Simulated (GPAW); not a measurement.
# How KI absorbs and reflects light, part 2 of 2

Wanted: where KI starts to absorb, how strongly, and its refractive index.

GPAW 26.7.0; DFT, PBE, plane-wave PAW (GPAW data sets), scalar-relativistic, RPA, optical limit.

So far. Step 2 (Ground state): There is a gap, 3.98 eV on this mesh (points off the mesh can give less), so no carriers' term is needed.

## Step 4: Dielectric function, RPA

Local fields let the induced charge screen the field inside the cell, which as a rule lowers ε, most along directions where the density is uneven.

This step: DFT, PBE, plane-wave PAW (GPAW data sets), scalar-relativistic, RPA, optical limit (GPAW 26.7.0).

File df.py:

```python
from gpaw.response.df import DielectricFunction

df = DielectricFunction('full.gpw', frequencies={'type': 'nonlinear', 'domega0': 0.03, 'omega2': 8},
                        ecut=50,
                        eta=0.15,
                        nbands=72,
                        txt='df.txt')
for direction in ['x']:
    df.get_dielectric_function(xc='RPA', direction=direction, filename=f'df_{direction}.csv')
```

The run is started by

```bash
$ OMP_NUM_THREADS=1 python df.py
```

Numbers of over 12 decimals in the logs are rounded to 6 here.

What it wrote:

```text
Using integrator: PointIntegrator
NonLinearFrequencyDescriptor(from 0.000 to 76.487 eV, 515 points)
Nonperiodic BCs:  [False False False]
Using integrator: PointIntegrator
NonLinearFrequencyDescriptor(from 0.000 to 76.487 eV, 515 points)
Nonperiodic BCs:  [False False False]

Calculating chi0 body with:
    Ground state adapter containing:
    Number of spins: 1
    Number of kpoints: 729
    Number of irreducible kpoints: 35
    Number of completely occupied states: 8
    Number of partially occupied states: 8

    Linear response parametrization:
    q_c: [0.0, 0.0, 0.0]
    Number of frequency points: 515
    Planewave cutoff: 50.0
    Number of bands: 72
    Number of planewaves: 65
    Broadening (eta): 0.15

Integrating chi0 body.

Symmetries of q_c:
    Direct symmetries (Uq -> q): 48
    Indirect symmetries (TUq -> q): 0
In total 48 allowed symmetries.

35 groups of equivalent kpoints. 95.198903% reduction.

Integral kind: spectral function

Calculating chi0 optical extensions with:
    Ground state adapter containing:
    Number of spins: 1
    Number of kpoints: 729
    Number of irreducible kpoints: 35
    Number of completely occupied states: 8
    Number of partially occupied states: 8

    Linear response parametrization:
    Number of frequency points: 515
    Planewave cutoff: 50.0
    Number of bands: 72
    Number of planewaves: 65
    Broadening (eta): 0.15
Integrating chi0 head and wings.

Symmetries of q_c:
    Direct symmetries (Uq -> q): 48
    Indirect symmetries (TUq -> q): 0
In total 48 allowed symmetries.

35 groups of equivalent kpoints. 95.198903% reduction.

Integral kind: spectral function wings
```

It took 36 s on 1 thread of Arm Neoverse N1, shared host; peak memory 0.32 GiB.

Read-outs, printed or worked out from the files:

| Item | Value |
| --- | --- |
| electronic dielectric constant ε∞, mean over x, y and z (by symmetry where fewer were run) | 2.616 |
| main peak of Im epsilon, first axis | 6.308 eV |

Some rows of df_x.csv (energy; Re and Im without local fields; Re and Im with them):

```text
0.000000, 3.210134, 0.000000, 2.616479, 0.000000
0.429336, 3.218072, 0.005587, 2.621771, 0.003724
0.878195, 3.243859, 0.011785, 2.638960, 0.007855
1.347938, 3.291850, 0.019145, 2.670947, 0.012761
1.840057, 3.369307, 0.028608, 2.722583, 0.019078
2.356191, 3.488993, 0.042026, 2.802460, 0.028085
2.898142, 3.675797, 0.063888, 2.927641, 0.043002
3.467895, 3.989705, 0.110769, 3.140987, 0.076607
4.067647, 4.561422, 0.339785, 3.529730, 0.260115
4.699832, 5.154241, 0.853436, 3.811058, 0.632492
5.367152, 6.378054, 2.112710, 4.345600, 1.231288
6.072622, 3.993737, 5.550570, 3.415123, 3.328173
6.819608, 1.838824, 3.730566, 1.439756, 2.421121
7.611886, 1.748731, 5.019890, 2.011314, 2.139561
8.453705, -0.491934, 3.611731, 1.410291, 2.362995
9.349861, -1.176944, 1.810579, 0.619425, 2.751372
10.305790, 0.108042, 0.734918, -0.233646, 0.980826
11.327680, 0.236064, 0.736021, 0.157389, 0.716690
12.422601, 0.958155, 1.238765, 0.920805, 0.444674
13.598673, 0.043889, 0.773960, 0.948654, 1.049320
```

Values under the direct gap are tails of Lorentzian lines. Im ε, E ∥ x against photon energy; read off at these points:

```
photon energy (eV)  Im ε, E ∥ x
              0.00            0
              0.50      0.00435
              1.00      0.00905
              1.50       0.0146
              2.00       0.0215
              2.50       0.0313
              3.00       0.0470
              3.50       0.0800
              4.00        0.234
              4.50        0.614
              5.00         1.14
              5.50         1.83
              6.00         3.22
              6.28         3.64
              6.50         3.18
              7.00         2.00
              7.50         2.14
              8.00         2.75
              8.50         2.40
              9.00         2.53
              9.50         2.81
             10.00         1.61
             10.50        0.806
             11.00         1.03
             11.50        0.573
             12.00        0.337
             12.50        0.469
             13.00        0.612
             13.50         1.03
```

Re ε, E ∥ x against photon energy:

```csv
photon energy (eV),"Re ε, E ∥ x"
0.0,2.62
0.5,2.62
1.0,2.65
1.5,2.68
2.0,2.74
2.5,2.83
3.0,2.96
3.5,3.16
4.0,3.48
4.5,3.56
5.0,3.93
5.5,4.58
6.0,3.65
6.5,1.71
7.0,1.59
7.5,1.87
8.0,1.51
8.5,1.37
9.0,1.19
9.5,0.336
10.0,-0.546
10.5,0.120
11.0,0.217
11.5,0.256
12.0,0.641
12.5,0.953
13.0,1.14
13.5,1.10
```

The loss function −Im 1/ε at q → 0, E ∥ x has structure finer than the step of the table below, so its rows give means over 0.5 eV, whole bins alone (the curve runs from 0 to 14.0 eV). Peaks (eV: height): 10.45: 1.22, 11.48: 1.46.

Values under the direct gap are tails of Lorentzian lines. The loss function −Im 1/ε at q → 0, E ∥ x by energy loss; means over each step:

| energy loss (eV) | loss function −Im 1/ε at q → 0, E ∥ x |
| --- | --- |
| 0.5 | 6.3e-4 |
| 1.0 | 0.00130 |
| 1.5 | 0.00202 |
| 2.0 | 0.00287 |
| 2.5 | 0.00392 |
| 3.0 | 0.00541 |
| 3.5 | 0.00828 |
| 4.0 | 0.0197 |
| 4.5 | 0.0442 |
| 5.0 | 0.0621 |
| 5.5 | 0.0805 |
| 6.0 | 0.137 |
| 6.5 | 0.237 |
| 7.0 | 0.290 |
| 7.5 | 0.253 |
| 8.0 | 0.284 |
| 8.5 | 0.322 |
| 9.0 | 0.323 |
| 9.5 | 0.360 |
| 10.0 | 0.579 |
| 10.5 | 1.06 |
| 11.0 | 0.960 |
| 11.5 | 1.37 |
| 12.0 | 0.718 |
| 12.5 | 0.422 |
| 13.0 | 0.382 |
| 13.5 | 0.472 |

The Im ε, E ∥ x has structure finer than the step of the table below, so its rows give means over 0.5 eV, whole bins alone (the curve runs from 0 to 14.0 eV). Peaks (eV: height): without local fields 6.18: 5.70, 7.73: 5.46, 13.00: 1.45; with local fields 6.28: 3.64, 7.97: 2.76, 9.48: 2.81.

Values under the direct gap are tails of Lorentzian lines. The Im ε, E ∥ x by photon energy; means over each step:

```csv
photon energy (eV),without local fields,with local fields
0.5,0.00655,0.00437
1.0,0.0136,0.00909
1.5,0.0219,0.0146
2.0,0.0324,0.0216
2.5,0.0471,0.0315
3.0,0.0704,0.0476
3.5,0.120,0.0837
4.0,0.323,0.247
4.5,0.782,0.608
5.0,1.42,1.01
5.5,3.17,1.82
6.0,5.30,3.12
6.5,4.67,3.19
7.0,3.79,2.14
7.5,4.83,2.19
8.0,4.35,2.58
8.5,3.40,2.34
9.0,2.77,2.56
9.5,1.53,2.71
10.0,0.804,1.68
10.5,0.850,0.888
11.0,1.03,0.988
11.5,0.653,0.588
12.0,0.687,0.359
12.5,1.26,0.469
13.0,1.38,0.636
13.5,0.939,0.954
```

Reflectivity at normal incidence, E ∥ x against photon energy; read off at these points:

photon energy (eV), reflectivity at normal incidence, E ∥ x (%) and a bar:
```
    0.000        5.6 #####
    0.250        5.6 #####
    0.500        5.6 #####
    0.750        5.6 #####
    1.000        5.7 #####
    1.250        5.8 #####
    1.500        5.9 #####
    1.750        6.0 #####
    2.000        6.1 #####
    2.250        6.3 ######
    2.500        6.5 ######
    2.750        6.7 ######
    3.000        7.0 ######
    3.250        7.4 #######
    3.500        7.8 #######
    3.750        8.5 ########
    4.000        9.2 #########
    4.250       10.2 ##########
    4.500        9.8 #########
    4.750       11.1 ###########
    5.000       11.9 ############
    5.250       12.1 ############
    5.500       15.3 ################
    5.750       15.6 ################
    6.000       17.4 ##################
    6.250       18.4 ###################
    6.334       18.6 ###################
    6.500       17.1 ##################
    6.750       14.3 ##############
    7.000       10.5 ##########
    7.250       10.9 ###########
    7.500       11.2 ###########
    7.750       12.8 #############
    8.000       15.1 ###############
    8.250       12.8 #############
    8.500       13.4 #############
    8.750       13.2 #############
    9.000       14.7 ###############
    9.250       17.7 ##################
    9.500       20.7 #####################
    9.750       25.0 ##########################
    9.957       28.4 ##############################
   10.000       28.0 ##############################
   10.250       25.0 ##########################
   10.500       14.1 ##############
   10.750        9.3 #########
   11.000       12.6 #############
   11.250       13.6 ##############
   11.500       10.1 ##########
   11.750        6.0 #####
   12.000        2.1 #
   12.250        1.2 
   12.500        1.3 
   12.750        1.6 
   13.000        1.9 #
   13.250        3.0 ##
   13.500        4.6 ####
   13.750        4.9 ####
```

At chosen wavelengths:

```
wavelength (nm)     n      k  R (%)     1/α
           1550  1.62  0.002    5.6   56 µm
           1064  1.63  0.003    5.7   26 µm
            800  1.64  0.005    5.9   14 µm
            532  1.67  0.008    6.3  5.1 µm
            450  1.70  0.011    6.7  3.2 µm
            365  1.76  0.020    7.6  1.5 µm
            308  1.87  0.065    9.2  376 nm
```

Below the direct gap, k and the depth come from the tails of the Lorentzian lines, not from transitions.

Rows near the edge hang on the gap, which this functional as a rule makes too small, and phonon-assisted absorption is left out.

## Step 5: Outcome

```json
{
 "electronic dielectric constant ε∞, mean over x, y and z (by symmetry where fewer were run) (RPA)": "2.62",
 "main peak of Im epsilon, first axis": "6.31 eV"
}
```

In words: At this level (PBE, RPA) KI has ε∞ = 2.62 and n = 1.62 at 1550 nm, and Im ε peaks at 6.3 eV. On the mesh the gap is 3.98 eV and the least direct gap 3.98 eV. Local fields change the static value along x from 3.21 to 2.62 (-18 %). Distinct maxima of Im ε, read by a parabola through the highest points, lie at 5.05 eV (1.2), 6.31 eV (3.6), 7.97 eV (2.8) and 9.50 eV (2.8). Excitons and phonon-assisted transitions are missing; PBE gaps are as a rule too small, which pulls the onset down and ε∞ up. Spin-orbit coupling is left out although heavy atoms are present. The sum runs over mesh points, so small or evenly spaced maxima can still be ripples of the mesh.

[Machine, clock and banner lines and Python warnings are left out of the logs.]

[Logs are printed without paths, hosts, clocks, repeated set-up lines and the standing remarks that a program may print on its own settings, such as how far it seeks lower states.]

[Hosts, paths, dates, database ids (printed as entryN), source tags and the programs' standing remarks are cut or masked in the printed files.]
